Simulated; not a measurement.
# Charge state −1 of Sb_Br in ThBr4 (I4_1/amd), part 2 of 2

Wanted: the geometry of Sb_Br at charge −1 in ThBr4 (I4_1/amd), and the states that it brings. We take a cell of 40 host atoms with 1 Br taken out and 1 Sb put in.

Plane-wave PAW DFT, PBEsol; relaxation and single points of a defect supercell at fixed charge in a uniform background.

So far: Set-up; Relaxation, PBEsol.

**3. Levels and charges at this geometry**

Level of this step: plane-wave PAW DFT, PBEsol; single point of a charged defect supercell on the structure relaxed with PBEsol.

This run also reports how far each state near the gap is spread, and the spin density at the nuclei.

The input, qm1_M1.point/input.yaml:

```yaml
crystal:
  checkpoint: "../qm1_M1.relax.run"
  host: checkpoint
total_charge: -1
basis:
  ecutwfc: 420
  xc_grid: 2
hamiltonian:
  xc: pbesol
kpoints:
  mp_grid: { grid: [1, 1, 1], shift: [0.25, 0.25, 0.25] }
magnetization:
  spin_polarized: true
  initial_magnetization: 1
  spin_locking: { lock_magnetization: hard }
scf:
  occupations: { method: fixed }
  max_iter: 60
output:
  forces: true
  eigenvalues: true
  charged_corrections:
    epsilon: [4.86, 4.86, 4.38]
    static_epsilon: [12.44, 12.44, 7.43]
    defect_position: [0.620135, 0.305258, 0.694742]
  eigenstates: { localisation: true }
  populations: true
  efg: {}
  band_densities: [{ bands: [v1, v1] }, { bands: [c1, c1] }]
  write_density: true
  write_potential: true
  volumetric_format: npy
checkpoint:
  read: "../qm1_M1.relax.run"
  write: "../qm1_M1.point.run"
  compress: false
  write_wavefunctions: false
  write_every: 100000
```

On the command line:

```bash
$ dft run input.yaml --threads 4 --pin off --max-ram 7536MiB --backend cpu --events-out ev --progress --plain --runs-dir out
```

Numbers of over 12 decimals in the logs are rounded to 6 here.

Log:

```text
[...]
crystal.checkpoint: the structure is that of <dir>, a `relax` run, at its step 6: its result, under pbesol at a charge of -1 e; 40 atoms read, 0 with a starting moment; crystal.structure_sha256 for this input is
Th: projections on atomic orbitals take those of the free atom [Xe 4f14 5d10] 5f0 6s2 6p6 6d2 7s2, of charge +0.00 (hamiltonian.pseudopotentials.projection_atoms); [...]
Sb, Th: output.efg is read without spin–orbit coupling, which moves field gradients at and beside such atoms by some per cent and up to a factor of two; PAW files take it under magnetization.noncollinear and magnetization.spin_orbit
[...]
Crystal: 40 atoms, lattice volume = 1258.656 Å³
Basis set: ecut = 420 eV, 24547 PW (Γ), exchange–correlation on 160×160×180 points (8 copies of the dense FFT grid, shifted against one another)
Bands: 205, of which v1, the nominal top of the filled ones, is band 165 counted from 1 (164 counted from 0)
Symmetry: 1 space group operations
[...]
k-points: 1
[...]
Stability of the state it starts from, as read at its close in the collinear treatment: not read negative (Ritz values of 1 − χ₀K, real part plus size of imaginary part, from 1.0 to 1.1, by its mixing steps under no symmetry); [...]
Starting moments: Σ|m| = 1 μB on 40 of 40 sites; this step starts from the density that it was given
[...]
SCF iter   1: F=—  HF=-195746.184295 eV  |F-HF|=—  |Δ(HF+E_count)|=         —  Δρ=4.28e-7 (↑4.28e-7 ↓4.26e-7)  dr2=2.07e-8  dr2_m=5.46e-11  M=1.000 μB ∫|m|=1.087 μB  β_m=0.30  ethr=1.99e-11  ⟨swp⟩=3.5  Hψ=1053  notcnv=0
[...]
SCF iter   2: F=-195746.184295 eV  HF=-195746.184295 eV  |F-HF|=4.02e-9  |Δ(HF+E_count)|=   1.05e-9  Δρ=2.91e-7 (↑2.90e-7 ↓2.91e-7)  dr2=8.73e-9  dr2_m=3.35e-11  M=1.000 μB ∫|m|=1.087 μB  ethr=6.29e-12  ⟨swp⟩=12.0  Hψ=2443  notcnv=0
SCF 1 converged in 2 iterations: F = -195746.184295 eV  dr2 = 8.73e-9
[...]
SCF converged after 2 iterations
[...]
Magnetization: 1.0000 μB (165.0000 up, 164.0000 down)
Absolute magnetization: 1.0920 μB (∫|ρ↑−ρ↓|, with the PAW one-centre terms)
[...]
Per-site moments (μB) at R_I (Å): [(0.000410409, 1.172570), (0.00506264, 1.167789), (0.000454207, 1.171510), [... 37 left out ...]
Free energy (F): -195746.184295 eV
[...]
Internal energy: -195746.184295 eV  (E = F + TS)
E sigma→0 (E₀):  -195746.184295 eV
Fermi energy:    6.518842 (↑ 6.373862, ↓ 6.518842) eV
[...]
--- Forces (eV/Å), atoms counted from 1 ---
  atom   1  Th     0.00795298    -0.00665788    -0.00023854
  atom   2  Th    -0.00029626    -0.00460385    -0.00041824
  [... 1 atom left out ...]
  atom   4  Th    -0.00092738     0.01829792     0.00295952
  [... 2 atoms left out ...]
  atom   7  Th    -0.01168111    -0.00297278    -0.00395750
  [... 3 atoms left out ...]
  atom  11  Sb     0.00561517     0.00423544     0.00047579
  [... 4 atoms left out ...]
  atom  16  Br     0.00138716    -0.00462194    -0.00179879
  [... 2 atoms left out ...]
  atom  19  Br     0.00109147     0.00320505    -0.00976261
  [... 4 atoms left out ...]
  atom  24  Br     0.00207563     0.00313343     0.00206130
  [... 5 atoms left out ...]
  atom  30  Br     0.00282010     0.00244016    -0.00053171
  [... 5 atoms left out ...]
  atom  36  Br    -0.00244707    -0.00777401     0.00083062
  [... 1 atom left out ...]
  atom  38  Br     0.01068959     0.00387209     0.00027450
  atom  39  Br     0.00115507    -0.00410056    -0.00212566
  [... 1 atom left out ...]
  max |Σ_I F_I| component: 2.24e-5 eV/Å
--- PAW observables at the nuclei: V_zz in 10²¹ V/m², potentials from the cell's mean, atoms counted from 1 ---
  [... 6 lines on atoms farther from the defect left out ...]
  atom   4  Th V_zz =   +17.374783   η = 0.8158   by run symmetry: allowed
            electrostatic potential = -20410.231952 V   contact ρ = 31035255.758075 e/Å³   contact ρ_s (e/Å³): all electrons -0.032424, valence +0.174585
  [... 4 lines on atoms farther from the defect left out ...]
  atom   7  Th V_zz =   +20.426743   η = 0.1955   by run symmetry: allowed
[...]
atom  11  Sb V_zz =   +48.715285   η = 0.5044   by run symmetry: allowed
[...]
atom  16  Br V_zz =   +12.988904   η = 0.1963   by run symmetry: allowed
[...]
atom  19  Br V_zz =   +10.194079   η = 0.9054   by run symmetry: allowed
[...]
atom  24  Br V_zz =   -11.059581   η = 0.7271   by run symmetry: allowed
[...]
atom  30  Br V_zz =   +10.219140   η = 0.8418   by run symmetry: allowed
[...]
atom  36  Br V_zz =   +12.101027   η = 0.2169   by run symmetry: allowed
[...]
atom  38  Br V_zz =   +11.475070   η = 0.3801   by run symmetry: allowed
[...]
atom  39  Br V_zz =   +12.959501   η = 0.2470   by run symmetry: allowed
[...]
F Makov-Payne    = n/a  (the rows are of the electrons' constant alone; dft place-levels tells what screens the charge)
[...]
--- Band table (eV) ---
[...]
--- Löwdin populations: 40 sites ---
  site symbol       q [e]    m [muB]
     0     Th     11.5885     0.0009
     1     Th     11.6033     0.0075
  [... 1 atom left out ...]
     3     Th     11.6765     0.0298
  [... 2 atoms left out ...]
     6     Th     11.7143     0.1635
  [... 3 atoms left out ...]
    10     Sb     15.1124     0.6133
  [... 4 atoms left out ...]
    15     Br      7.0875    -0.0002
  [... 2 atoms left out ...]
    18     Br      7.0824     0.0152
  [... 4 atoms left out ...]
    23     Br      7.0777     0.0615
  [... 5 atoms left out ...]
    29     Br      7.0760     0.0156
  [... 5 atoms left out ...]
    35     Br      7.0672     0.0148
  [... 1 atom left out ...]
    37     Br      7.0801     0.0017
    38     Br      7.0846    -0.0000
  [... 1 atom left out ...]
  spilling = 0.003279 (of n_electrons = 329.000000)
--- Band densities, each state counted as filled ---
  window                                       electrons  max residual (eV)  cut levels
  bands: [v1, v1]                    1.000000 + 1.000000             2.5e-5           0
  bands: [c1, c1]                    1.000000 + 1.000000             3.3e-5           0
```

Elapsed: 31 s, on 4 threads of Arm Neoverse V2, shared host; peak memory 2.8 GiB; 1.9 min of CPU time.

States next to the filling edge at the first k-point, on the run's own zero (eigenstates.tsv). The participation number counts the atoms that a state is spread over, of 40; bands count from 0.

```csv
spin,band,energy (eV),occupation,participation,largest share on,share
down,158,4.226,1.00,27.4,Br9,0.07
down,159,4.245,1.00,21.3,Br18,0.09
down,160,4.300,1.00,17.3,Br16,0.13
down,161,4.523,1.00,29.0,Br32,0.06
down,162,6.075,1.00,3.3,Sb11,0.52
down,163,6.519,1.00,3.1,Sb11,0.55
down,164,6.949,0.00,3.9,Sb11,0.47
down,165,7.700,0.00,9.5,Th1,0.16
down,166,7.759,0.00,7.5,Th3,0.23
down,167,7.770,0.00,8.4,Th6,0.17
down,168,7.782,0.00,8.0,Th1,0.17
up,159,4.243,1.00,21.2,Br18,0.09
up,160,4.298,1.00,17.2,Br16,0.13
up,161,4.518,1.00,28.8,Br32,0.06
up,162,5.928,1.00,3.3,Sb11,0.52
up,163,6.362,1.00,3.0,Sb11,0.56
up,164,6.374,1.00,3.5,Sb11,0.51
up,165,7.696,0.00,9.7,Th3,0.16
up,166,7.755,0.00,7.8,Th3,0.21
up,167,7.767,0.00,8.4,Th6,0.17
up,168,7.779,0.00,8.0,Th1,0.18
up,169,7.782,0.00,6.6,Th6,0.24
```

Under PBEsol at one point at (¼, ¼, ¼), the highest filled state is spin down, spread over 3 of 40 atoms, and the lowest empty one, 0.43 eV above it, is spin down, spread over 4 of 40 atoms.

Valence electrons by atom (Löwdin), nearest atoms first, with the excess over far atoms of the same element, which can also hold differences between inequivalent host sites (the log counts sites from 0):

```csv
atom,distance from the centre (Å),electrons,excess
Sb11,0.11,15.112,-
Th7,2.87,11.714,0.115
Th4,3.01,11.676,0.077
Br24,3.28,7.078,-0.018
Br36,3.40,7.067,-0.029
Br19,3.59,7.082,-0.014
Br30,3.60,7.076,-0.020
Br16,3.95,7.088,-0.008
```

The largest moments in the atoms' spheres: Sb11 0.33, Th7 0.09, Br24 0.06, Th4 0.02, Br30 0.02, Br19 0.02 μB.

Contact couplings A = (2/3) μ0 ge μB gN μN ρs / (2S h), for each element's most abundant magnetic isotope:

```csv
atom,isotope,distance from the centre (Å),contact spin density (e/Å³),A (MHz)
Sb11,121Sb,0.11,1.83,291.5
Br36,79Br,3.40,0.751,125.1
Br19,79Br,3.59,0.664,110.6
Br30,79Br,3.60,0.642,106.9
Th7,229Th,2.87,3.18,67.9
Br24,79Br,3.28,0.111,18.6
Br34,79Br,5.67,0.101,16.8
Th5,229Th,6.16,0.329,7.0
Br40,79Br,6.73,0.0395,6.6
Br15,79Br,6.70,0.0393,6.5
```

Spin density in the bc plane at fractional x = 0.620, through the centre, with atoms of Th and Sb and Br within 0.45 Å of it.

Values in units of 1e-2 e/Å³, 13 rows by 16 columns, each cell a mean:
```
 0.0  0.0  0.0  0.0  0.0  0.0  0.0  0.0  0.0  0.0  0.0  0.0  0.2  0.4  0.2  0.0
 0.3  0.3  1.4  1.6  0.5  0.0  0.0  0.0  0.0  0.0  0.0  0.0  0.1  0.4  0.5  0.2
 0.4  0.4  4.4  9.8  4.3  0.3 -0.1  0.0  0.0  0.0  0.0  0.0  0.0  0.0  0.0  0.3
 0.0  0.1  2.1  6.3  3.1  1.1  1.1  0.3  0.0  0.0  0.0  0.0  0.0  0.0  0.0  0.0
 0.0  0.0  0.1  0.6  0.3  3.8  7.2  2.3  0.2  0.0  0.0  0.0  0.0  0.0  0.0  0.0
 0.0  0.0  0.0  0.0  0.1  3.0  7.1  3.3  0.2  0.0  0.0  0.0  0.0  0.0  0.0  0.0
 0.0  0.0  0.0  0.0  0.0  0.2  0.9  0.6  0.4  0.4  0.0  0.0  0.0  0.0  0.0  0.0
 0.0  0.0  0.0  0.0  0.0  0.0  0.0  0.2  0.8  0.6  0.1  0.0  0.0  0.0  0.0  0.0
 0.0  0.0  0.0  0.0  0.0  0.0  0.0  0.0  0.0  0.1  0.1  0.0  0.0  0.0  0.0  0.0
 0.0  0.0  0.0  0.0  0.0  0.0  0.0  0.0  0.0  0.0  0.0  0.0  0.0  0.0  0.0  0.0
 0.0  0.0  0.0  0.0  0.0  0.0  0.0  0.0  0.0  0.0  0.0  0.0  0.0  0.0  0.0  0.0
 0.0  0.0  0.0  0.0  0.0  0.0  0.0  0.0  0.0  0.0  0.0  0.0  0.0  0.0  0.0  0.0
 0.0  0.0  0.0  0.0  0.0  0.0  0.0  0.0  0.0  0.0  0.0  0.0  0.1  0.0  0.0  0.0
```
Columns run along b (11.9 Å), rows up along c (12.6 Å). Atoms in or near the plane, at fractional coordinates: Th at (0.13, 0.37), Sb at (0.30, 0.71), Br at (0.95, 0.87).

Valence density in the bc plane at fractional x = 0.620, through the centre, with atoms of Th and Sb and Br within 0.45 Å of it. It is the smooth field of the valence electrons, not physical close to the nuclei.

Ten steps, logarithmic in the rise over the least value, from '0' (0 e/Å³) to '9' (14 e/Å³), each cell a mean:
```
0000000000000011100011211001123221
2100000000000123321111221111234443
4210000000000123443211122111234434
4321001111000013444321111211124433
4321011232210001233321101121112344
2211012456532100011211000112111122
0000012379984210000000000122211000
0000001248996321000000001233332100
0000000123555321000000000134443210
0000000001222221100000000123444321
1000000000111111111110000012344321
1111000000001111112221000000122222
2343321000011122222222100000001111
2455543111122222221111100000000001
2454345321233332111111100000000111
1245445432234443210011111000001111
1123455421123444310011233211000111
1111123221112233210001344442100011
0000001111100111110001234444210000
0000000122210000000000123444320000
0000000112221000000000001233210000
0000000001221000000000000011110000
0000000000011000000000000000000000
0000000000000000000011100000011000
```
Columns run along b (11.9 Å), rows up along c (12.6 Å). Atoms in or near the plane, at fractional coordinates: Th at (0.13, 0.37), Sb at (0.30, 0.71), Br at (0.95, 0.87).

Electrostatic potential energy in the bc plane at fractional x = 0.620, through the centre, with atoms of Th and Sb and Br within 0.45 Å of it. With pseudopotentials it is smooth inside the atoms' cores, unlike the true potential.

Values in eV, 13 rows by 16 columns, each cell a mean:
```
 10  11  11  11  11  11   9   7   9   9   7   8   9   6 -10  -3
-12  10  10  10  11  11   9  -7 -13   6   7   4   4   4 -32 -44
-12   8   8  -2  -4   6  11   7  -3   5   8   4  -1   2   2 -19
  9  10   9  -8 -19 -15   4  11  11  10  10   8   3   3   7   9
 11  11  11   7  -8 -16  -5   9  11  11  11  10   0 -22  -2   9
  8   9  10  11  10   6   4   7   9  10  11  11   8 -15 -17   6
 -3  -7   2   9  10   8   2  -1   4   6   9  11  11  10   7   5
-16 -45 -37  -6   7   4   2   0   1   6   8  10  11  11  10   6
  1 -29 -44 -30   2  -5 -23   0   6   7   7   7  10  11   9   8
  9   5  -6  -6   4   7   1   3   9  10   3 -28 -15   8  11   9
 11  10   9   8   6   9  10  11  11  11   9 -11 -30   1  10  11
 11  11  11  10   8   7  10  11  11  11  11  10   8   8  10  11
 11  11  11  11  11  10  11  11  11  10  10  10  10  10  10  11
```
Columns run along b (11.9 Å; values clipped at the 3rd and 97th percentile), rows up along c (12.6 Å). Atoms in or near the plane, at fractional coordinates: Th at (0.13, 0.37), Sb at (0.30, 0.71), Br at (0.95, 0.87).

From the caveats of place-levels on the PBEsol run of this state at one point at (¼, ¼, ¼), each cut to its opening words:

- charge −1 (1 μB): it parts from the run at its places by a charge that spreads by about 1.7 Å along one vector (1.7 Å or more is wide), by the spins about the atoms, where the [...]
- charge −1 (1 μB): its displacements don't fall off away from the defect: farther atoms stand 0.08 Å off the host's places

**4. What came out**

| Item | Value |
| --- | --- |
| charge | −1 |
| total moment | 1.00 μB, locked in the input |
| energy gained in the first finished relaxation of this state as set up | 0.47 eV, from the randomly displaced start |
| largest displacement from the ideal sites | 0.24 Å |
| neighbours of Sb11 | Th 2.95, Th 3.04, Br 3.32, Br 3.38, Br 3.50, Br 3.50 Å |
| correction by place-levels, image charge and alignment (PBEsol) | 0.05 eV |
| move of Sb11 off its site | 0.11 Å |
| highest filled state at the first k-point | spin down, spread over 3 of 40 atoms |
| lowest empty state at the first k-point | 0.43 eV above it, spin down, spread over 4 of 40 atoms |
| largest contact hyperfine coupling | 292 MHz (121Sb, Sb11) |

In words: At charge −1 the cell relaxes by 0.47 eV from its start (a figure that depends in part on that start) in its first finished relaxation; after the last one (PBEsol) atoms stand up to 0.24 Å from the ideal sites; at the first k-point the highest filled state is spread over 3 of 40 atoms and the lowest empty one lies 0.43 eV above it. place-levels (PBEsol) holds charge −1 at 1 μB, and puts (0/−1) at 2.25 eV and (−1/−2) at 2.57 eV above the valence top, with a gap of 2.91 eV. The energy fell by 0.468 eV from the randomly displaced start; against the sites as typed, Br39 ends farthest off, by 0.24 Å, once the mean shift is taken out. Against a neutral run at the same places, place-levels reads the difference in charge as wide (1.74 Å where it is widest against the cell, wide from 1.71 Å); the carrier so read can be that of either run. Keep in mind: one k-point off the zone centre stands for the whole zone; PBEsol makes the gap too small and tends to spread out bound carriers; spin–orbit coupling, which can matter with heavy atoms, is left out.

[Logs are printed without paths, hosts, clocks, repeated set-up lines and the standing remarks that a program may print on its own settings, such as how far it seeks lower states.]

[Hosts, paths, dates, database ids (printed as entryN), source tags and the programs' standing remarks are cut or masked in the printed files.]

[A defect's name tells the site on which it was built; relaxed atoms can leave that site.]

[For some hosts the program warned that the k-mesh of the response run may be too coarse for force constants and the static dielectric constant; such warnings are not shown here.]
